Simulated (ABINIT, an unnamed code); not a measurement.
# Quasiparticle gap of LiBr (Fm-3m) in ABINIT, part 3 of 3

How does a plane-wave GW calculation on LiBr (Fm-3m) run from the first input to the gap?

ABINIT 10.8.3.22 (patched build); PBE and many-body steps on it, plane waves. Known limits of the many-body steps: not at the basis limit; no spin-orbit coupling; coarse k mesh.

So far. Step 4 (Empty states on the mesh, 4×4×4 mesh, 141 bands): On this mesh the gap is 4.938 eV. Step 5 (Screening, 4×4×4 mesh, 129 bands, screening to 217.7 eV): Local fields lower ε∞ by 16 %. On a Γ-centred mesh this coarse the value itself is usually too large, while a short band sum pulls it down.

## Step 6: Self-energy, 4×4×4 mesh, 129 bands, screening to 217.7 eV

The self-energy is evaluated for the states that the input lists, and the levels follow from it, in one-shot runs by the linearised quasiparticle equation.

This step: G0W0 on PBE, plane waves, norm-conserving pseudopotentials.

Input file run.abi:

```
acell 3*1.0 Angstrom
rprim 
  0.000000000000 2.750650000000 2.750650000000
  2.750650000000 0.000000000000 2.750650000000
  2.750650000000 2.750650000000 0.000000000000
ntypat 2
znucl 3 35
natom 2
typat 1 2
xred 
  0.000000000000 0.000000000000 0.000000000000
  0.500000000000 0.500000000000 0.500000000000
pp_dirpath "pseudos"
pseudos "Li.upf, Br.upf"
ecut 33
ngkpt 4 4 4
nshiftk 1
shiftk 0 0 0
kptopt 1
chksymbreak 0
istwfk *1
occopt 1
irdwfk 1
optdriver 4
nband 129
gwcalctyp 0
ecutsigx 33
symsigma 1
nkptgw 1
kptgw 
  0.0000000000 0.0000000000 0.0000000000
bdgw 
  3 9
ecuteps 8
irdscr 1
ppmodel 1
indata_prefix "in"
outdata_prefix "out"
tmpdata_prefix "tmp"
```

On the command line:

```
abinit run.abi > log
```

Numbers of over 12 decimals in the logs are rounded to 6 here.

The program printed:

```text
.Version 10.8.3.22 of ABINIT. v10.8.2 released Aug 2026.

 Symmetries : space group Fm -3 m (#225); Bravais cF (face-center cubic)
[... echo of the input left out ...]
== DATASET  1 ==================================================================
-   mpi_nproc: 1, omp_nthreads: -1 (-1 if OMP is not activated)

--- !DatasetInfo
iteration_state: {dtset: 1, }
dimensions: {natom: 2, nkpt: 8, mband: 129, nsppol: 1, nspinor: 1, nspden: 1, mpw: 2637, }
cutoff_energies: {ecut:  33.0, pawecutdg:  -1.0, }
electrons: {nelect:   1.00000000E+01, charge:   0.00000000E+00, occopt:   1.00000000E+00, tsmear:   1.00000000E-02, }

 SIGMA: Calculation of the GW corrections

 Based on a program developped by R.W. Godby, V. Olevano, G. Onida, and L. Reining.
 Incorporated in ABINIT by V. Olevano, G.-M. Rignanese, and M. Torrent.
.Using double precision arithmetic ; gwpc =  8

[... cell and pseudopotentials left out ...]
--------------------------------------------------------------------------------

 ==== K-mesh for the wavefunctions ====
 Number of points in the irreducible wedge :     8
[... list of points left out ...]
 Together with 48 symmetry operations and time-reversal symmetry
 yields    64 points in the full Brillouin Zone.

 ==== Q-mesh for screening function ====
 Number of points in the irreducible wedge :     8
[... list of points left out ...]
 Together with 48 symmetry operations and time-reversal symmetry
 yields    64 points in the full Brillouin Zone.

 vcoul_init : cutoff-mode = AUXILIARY_FUNCTION
 q-points for optical limit:   1
     1)      0.000010    0.000020    0.000030
 setmesh: FFT mesh size selected  =    40x   40x   40
          total number of points  =        64000

 Number of electrons calculated from density =   10.0000; Expected =   10.0000
 average of density, n =  0.035601
 r_s =    1.8857
 omega_plasma =   18.2008 [eV]

 === KS Band Gaps ===
  >>>> For spin  1
   Minimum direct gap =   4.9381 [eV], located at k-point      :   0.0000  0.0000  0.0000
   Fundamental gap    =   4.9381 [eV], Top of valence bands at :   0.0000  0.0000  0.0000
                                       Bottom of conduction at :   0.0000  0.0000  0.0000
 SIGMA fundamental parameters:
 PLASMON POLE MODEL  1
 number of plane-waves for SigmaX                 2637
 number of plane-waves for SigmaC and W            307
 number of plane-waves for wavefunctions          2637
 number of bands                                   129
 number of independent spin polarizations            1
 number of spinorial components                      1
 number of k-points in IBZ                           8
 number of q-points in IBZ                           8
 number of symmetry operations                      48
 number of k-points in BZ                           64
 number of q-points in BZ                           64
 number of frequencies for dSigma/dE                 9
 frequency step for dSigma/dE [eV]                0.25
 number of omega for Sigma on real axis              0
 max omega for Sigma on real axis  [eV]           0.00
 zcut for avoiding poles [eV]                     0.10

 EPSILON^-1 parameters (SCR file):
 dimension of the eps^-1 matrix on file            307
 dimension of the eps^-1 matrix used               307
 number of plane-waves for wavefunctions          2637
 number of bands                                   129
 number of q-points in IBZ                           8
 number of frequencies                               2
 number of real frequencies                          1
 number of imag frequencies                          1

 matrix elements of self-energy operator (all in [eV])

 Perturbative Calculation

--- !SelfEnergy_ee
iteration_state: {dtset: 1, }
kpoint     : [   0.000,    0.000,    0.000, ]
spin       : 1
KS_gap     :    4.938
QP_gap     :    7.076
Delta_QP_KS:    2.138
data: !SigmaeeData |
     Band     E0 <VxcDFT>   SigX SigC(E0)      Z dSigC/dE  Sig(E)    E-E0       E
        3   0.621 -13.199 -16.749   1.713   0.806  -0.241 -14.678  -1.479  -0.858
        4   0.621 -13.199 -16.749   1.713   0.806  -0.241 -14.678  -1.479  -0.858
        5   0.621 -13.199 -16.749   1.713   0.806  -0.241 -14.678  -1.479  -0.858
        6   5.559  -8.498  -4.276  -3.438   0.840  -0.191  -7.840   0.658   6.218
        7  11.140  -8.410  -3.721  -3.713   0.832  -0.202  -7.598   0.813  11.953
        8  11.140  -8.410  -3.721  -3.713   0.832  -0.202  -7.598   0.813  11.953
        9  11.140  -8.410  -3.721  -3.713   0.832  -0.202  -7.598   0.813  11.953

== END DATASET(S) ==============================================================
================================================================================

 -outvars: echo values of variables after computation  --------
           etotal      0.0000000000E+00
            nband         129
             nkpt           8
          spgroup         225
 [... the other variables as echoed above ...]

 Calculation completed.
```

Numbers from this step:

```yaml
g0w0_gap_on_the_points_computed: 7.076 eV
starting_gap_on_the_mesh: 4.938 eV
k_of_the_valence_top: 0, 0, 0
k_of_the_conduction_bottom: 0, 0, 0
z_at_the_valence_top: 0.806
z_at_the_conduction_bottom: 0.84
least_direct_g0w0_gap_on_the_computed_points: 7.076 eV
```

The gap on the mesh goes from 4.94 eV to 7.08 eV, a correction of +2.14 eV.

Limits: finite bands, cutoff and mesh; no spin-orbit coupling; coarse k mesh. v1 is the top filled band, c1 the lowest empty one. Levels before and after the correction, in eV, zero at the valence-band top of each column:

```tsv
	conduction bottom	valence top
Kohn-Sham	4.94	0.00
G0W0	7.08	0.00
```

```tsv
	level	energy (eV)
Kohn-Sham	Γ v3-v1	0.000
Kohn-Sham	Γ c1	4.938
Kohn-Sham	Γ c2-c4	10.519
G0W0	Γ v3-v1	0.000
G0W0	Γ c1	7.076
G0W0	Γ c2-c4	12.811
```

## Step 8: Summary of results

```json
{
  "PBE gap": "4.93 eV, indirect (only 5 meV under the direct gap)",
  "G0W0 gap on the mesh": "7.08 eV",
  "GW settings": "4×4×4 mesh, 129 bands, screening to 217.7 eV, Godby-Needs plasmon pole",
  "known limits": "not at the basis limit; no spin-orbit coupling; coarse k mesh"
}
```

In words: G0W0 moves the gap on the mesh from 4.94 eV to 7.08 eV (+2.14 eV), with Z of 0.81 and 0.84 at the edges. Local fields lower the RPA ε∞ on this mesh from 3.93 to 3.32; a Γ-centred mesh this coarse tends to raise both, most where the direct gap is narrow, while a short band sum lowers them. Only 1 of the mesh's irreducible points was corrected, so a valley elsewhere could overtake. Bands and cutoff are finite, so the gap is not at the basis limit. The miss can reach some tenths of an eV and take either sign; the mesh is an error of its own. In the G0W0 run levels were corrected at 1 k point alone, so a gap called «on the mesh» is the least over those, and an edge elsewhere would be missed. The 4×4×4 mesh is coarse for this cell, which bears on the long-range parts of exchange and screening. The many-body steps are scalar-relativistic: spin-orbit coupling is not in them.

[Paths, hosts, dates, memory and timing lines, banners, echoed tables and standing remarks are left out of the program output.]

[Logs are printed without paths, hosts, clocks, repeated set-up lines and the standing remarks that a program may print on its own settings, such as how far it seeks lower states.]

[Runs of the session that timed out or met a known fault of the program may be left out.]

[Hosts, paths, dates, database ids (printed as entryN), source tags and the programs' standing remarks are cut or masked in the printed files.]

[G0W0 gaps are taken among the corrected bands and points alone; a level outside them can change the order at an edge.]

[Where the unnamed code stands beside ABINIT at settings called matched, ABINIT's density can come from a denser mesh and the files from another edition; pairs whose starting gaps differed by over 0.03 eV were left out, so agreement reads better than it is.]
